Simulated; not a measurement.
# Si (model structure): convergence and level of theory in optics, part 2 of 2

Settings are changed, step by step, from a base run on Si (model structure). The structure is a model built here, which may or may not match a known phase.

DFT, PBE, plane-wave PAW, default files, scalar-relativistic, independent-particle optical response without local fields.

So far. Step 4 (Cutoff, 300 eV): The strongest peak stays at 3.83 eV, in 73 % of the base run's time. Step 5 (Coarser mesh, 9×9×1): The strongest peak stays at 3.83 eV, in 40 % of the base run's time.

## (7) Functional PBEsol

The cell stays as it is, so only the potential changes with the functional.

This step: DFT, PBEsol, plane-wave PAW, default files, scalar-relativistic, independent-particle optical response without local fields.

input.yaml

```yaml
crystal:
  lattice:
    - [3.868177995, 0.0, 0.0]
    - [1.9340889975, 3.34994041, 0.0]
    - [0.0, 0.0, 15.45]
  atoms:
    - { symbol: Si, position: [0.0, 0.0, 0.4853421531] }
    - { symbol: Si, position: [0.6666666667, 0.6666666667, 0.5146578469] }
kpoints:
  mp_grid: { grid: [11, 11, 1] }
scf:
  occupations: { method: fermi_dirac, width: 0.1 }
hamiltonian:
  xc: pbesol
  pseudopotentials: { kind: paw }
output:
  optics:
    e_range: [0, 12]
    de: 0.05
    sigma: 0.05
    drude_damping: 0.1
    nscf_kmesh: { grid: [18, 18, 1] }
    bands: { spectra_wanted_up_to: 12 }
```

Run with:

```bash
> dft run input.yaml --threads 4 --pin off --max-ram 8192MiB --backend cpu --events-out ev --progress --plain --runs-dir out
```

Numbers of over 12 decimals in the logs are rounded to 6 here.

What it wrote:

```text
[...]
Crystal: 2 atoms, lattice volume = 200.204 Å³
Basis set: ecut = 420 eV, 3939 PW (Γ)
Bands: 8, of which v1, the nominal top of the filled ones, is band 4 counted from 1 (3 counted from 0)
[...]
k-points: 16 of 121
[...]
SCF 1 converged in 8 iterations: F = -1241.545865 eV  dr2 = 2.70e-12
[...]
SCF converged after 8 iterations
Free energy (F): -1241.545865 eV
[...]
Fermi energy:    -2.441677 eV
[...]
(head of the table of spectra)
# intraband_term = drude
# n_periodic_directions = 2
[...]
# eps1_interband_at_0_completed(xx yy zz) = 22.165541 22.165541 1.969936
# k_sum = mesh_cells
# eps2_relative_error = 0.0011
# drude_weight_relative_error = 0.0013
# eps1_interband_at_0_relative_error = 0.0037
# f_sum_interband_n_eff(xx yy zz) = 7.005851 7.005851 6.916107
# f_sum_interband_n_eff_momentum_only(xx yy zz) = 8.571858 8.571858 8.733008
# fermi_ev = -2.436792
# fermi_mp_grid = 18 18 1
# fermi_mp_shift = 0 0 0
# occupation_method = fermi_dirac
# smearing_width_ev = 1e-1
# drude_damping_ev = 1e-1
[...]
# drude_plasma_energy_ev(xx yy zz) = 0.729998 0.729998 0.000000
# f_sum_intraband_n_eff(xx yy zz) = 0.077375 0.077375 0.000000
# f_sum_n_eff(xx yy zz) = 7.083226 7.083226 6.916107 of n_electrons = 8.000000
```

It took 12 s on 4 threads of Arm Neoverse V2, shared host; peak memory 1.1 GiB.

Read-outs, printed or worked out from the files:

* strongest absorbance peak: 3.780 eV
* peak absorbance: 30.74 %
* spectra valid up to: 19.46 eV
* program's estimate of the k-sum error in Im epsilon: 0.11 %
* electrons in the f-sum: 7.083

The absorbance of the free sheet has structure finer than the step of the table below, so its rows give means over 0.25 eV, whole bins alone (the curve runs from 0.3 to 12 eV). Peaks (eV: height): base run 1.650: 11.4, 3.850: 30.9; functional PBEsol 1.650: 11.4, 3.800: 30.3.

The runs together. The absorbance of the free sheet by photon energy; means over each step:

```csv
photon energy (eV),base run (%),functional PBEsol (%)
0.50,2.25,2.26
0.75,2.75,2.76
1.00,3.39,3.44
1.25,4.54,4.65
1.50,7.43,7.79
1.75,7.67,7.46
2.00,3.50,3.43
2.25,2.16,2.16
2.50,1.51,1.50
2.75,1.11,1.10
3.00,1.04,1.27
3.25,3.22,3.48
3.50,6.22,9.12
3.75,23.2,26.4
4.00,20.6,18.0
4.25,15.2,14.8
4.50,12.3,11.5
4.75,9.98,9.47
5.00,8.09,7.72
5.25,6.72,6.45
5.50,5.75,5.51
5.75,4.94,4.74
6.00,4.37,4.22
6.25,4.20,3.95
6.50,4.02,3.99
6.75,3.00,2.91
7.00,2.54,2.45
7.25,2.31,2.23
7.50,2.12,2.01
7.75,1.82,1.86
8.00,1.71,1.57
8.25,1.59,1.55
8.50,1.42,1.39
8.75,1.21,1.17
9.00,1.09,1.05
9.25,1.12,1.10
9.50,1.06,1.02
9.75,1.13,1.10
10.00,1.03,1.04
10.25,0.988,0.951
10.50,0.847,0.843
10.75,0.696,0.683
11.00,0.690,0.666
11.25,0.777,0.752
11.50,0.789,0.738
11.75,0.867,0.840
```

The strongest peak goes from 3.83 to 3.78 eV, at about the same cost.

## (8) Line width, 0.03 eV

The broadening is typed; it stands in for lifetimes and for the finite mesh, and it sets peak heights.

This step: DFT, PBE, plane-wave PAW, default files, scalar-relativistic, independent-particle optical response without local fields.

Changes to input.yaml since step 7:

```diff
@@ -13,3 +13,3 @@
 hamiltonian:
-  xc: pbesol
+  xc: pbe
   pseudopotentials: { kind: paw }
@@ -19,3 +19,3 @@
     de: 0.05
-    sigma: 0.05
+    sigma: 0.03
     drude_damping: 0.1
```

What it wrote:

```text
[...]
Crystal: 2 atoms, lattice volume = 200.204 Å³
Basis set: ecut = 420 eV, 3939 PW (Γ)
Bands: 8, of which v1, the nominal top of the filled ones, is band 4 counted from 1 (3 counted from 0)
[...]
k-points: 16 of 121
[...]
SCF 1 converged in 7 iterations: F = -1270.342489 eV  dr2 = 8.24e-12
[...]
SCF converged after 7 iterations
Free energy (F): -1270.342489 eV
[...]
Fermi energy:    -2.388687 eV
[...]
(head of the table of spectra)
# intraband_term = drude
# n_periodic_directions = 2
[...]
# eps1_interband_at_0_completed(xx yy zz) = 24.433593 24.433593 1.973073
# k_sum = mesh_cells
# eps2_relative_error = 0.0018
# drude_weight_relative_error = 0.0013
# eps1_interband_at_0_relative_error = 0.0037
# f_sum_interband_n_eff(xx yy zz) = 7.005513 7.005513 6.913613
# f_sum_interband_n_eff_momentum_only(xx yy zz) = 8.560016 8.560016 8.721173
# fermi_ev = -2.384049
# fermi_mp_grid = 18 18 1
# fermi_mp_shift = 0 0 0
# occupation_method = fermi_dirac
# smearing_width_ev = 1e-1
# drude_damping_ev = 1e-1
[...]
# drude_plasma_energy_ev(xx yy zz) = 0.729271 0.729271 0.000000
# f_sum_intraband_n_eff(xx yy zz) = 0.077221 0.077221 0.000000
# f_sum_n_eff(xx yy zz) = 7.082734 7.082734 6.913613 of n_electrons = 8.000000
```

Wall time 12 s (4 threads); peak memory 1 GiB.

Read-outs, printed or worked out from the files:

```
strongest absorbance peak                           : 3.838 eV
peak absorbance                                     : 32.56 %
spectra valid up to                                 : 19.47 eV
program's estimate of the k-sum error in Im epsilon : 0.18 %
```

The absorbance of the free sheet has structure finer than the step of the table below, so its rows give means over 0.5 eV, whole bins alone (the curve runs from 0.3 to 12 eV). Peaks (eV: height): base run 1.65: 11.4, 3.85: 30.9; line width, 0.03 eV 1.65: 12.5, 3.85: 32.3.

The runs together. Table of absorbance of the free sheet by photon energy; means over each step:

```csv
photon energy (eV),base run (%),"line width, 0.03 eV (%)"
1.0,3.45,3.45
1.5,7.36,7.39
2.0,3.77,3.74
2.5,1.54,1.54
3.0,1.50,1.50
3.5,8.34,8.21
4.0,21.3,21.3
4.5,12.6,12.6
5.0,8.18,8.17
5.5,5.76,5.76
6.0,4.40,4.39
6.5,3.87,3.87
7.0,2.58,2.58
7.5,2.10,2.10
8.0,1.70,1.70
8.5,1.41,1.41
9.0,1.12,1.12
9.5,1.09,1.09
10.0,1.04,1.04
10.5,0.851,0.852
11.0,0.700,0.699
11.5,0.824,0.825
```

The strongest peak hardly moves (3.834 to 3.838 eV), at about the same cost.

## (9) Cost and result

Missteps, static runs and runs along another axis are left out of this table.

Times are for 4 threads of Arm Neoverse V2, shared host. The runs compared:

```csv
no.,run,strongest absorbance peak (eV),time,memory (GiB)
1,spectrum,3.834,12 s,1.1
2,"cutoff, 300 eV",3.832,9 s,0.94
3,"coarser mesh, 9×9×1",3.834,4.9 s,0.89
4,functional PBEsol,3.780,12 s,1.1
5,"line width, 0.03 eV",3.838,12 s,1.0
```

## (10) Summary of results

```json
{
  "strongest absorbance peak": "3.83 eV",
  "peak absorbance": "31.2 %"
}
```

In words: In the base run the highest peak of the absorbance, the carriers’ rise at the lowest energies apart, is 31.2 % of normally incident light, at 3.83 eV (E ∥ x, up to 12 eV). The carriers' damping of 0.1 eV is typed, not computed; it shapes the response at the lowest energies. In the base run the cell is 15.4 Å high, and the in-plane polarisability is (ε − 1) times that height over 4π; a run in another cell uses its own height. The bands touch at points that the ground state's mesh misses, so this is a semimetal, and its carriers come from the smearing. The Fermi-Dirac width of 0.1 eV acts as an electron temperature of 1200 K in the carriers' term.

[Logs are printed without paths, hosts, clocks, repeated set-up lines and the standing remarks that a program may print on its own settings, such as how far it seeks lower states.]

[Hosts, paths, dates, database ids (printed as entryN), source tags and the programs' standing remarks are cut or masked in the printed files.]
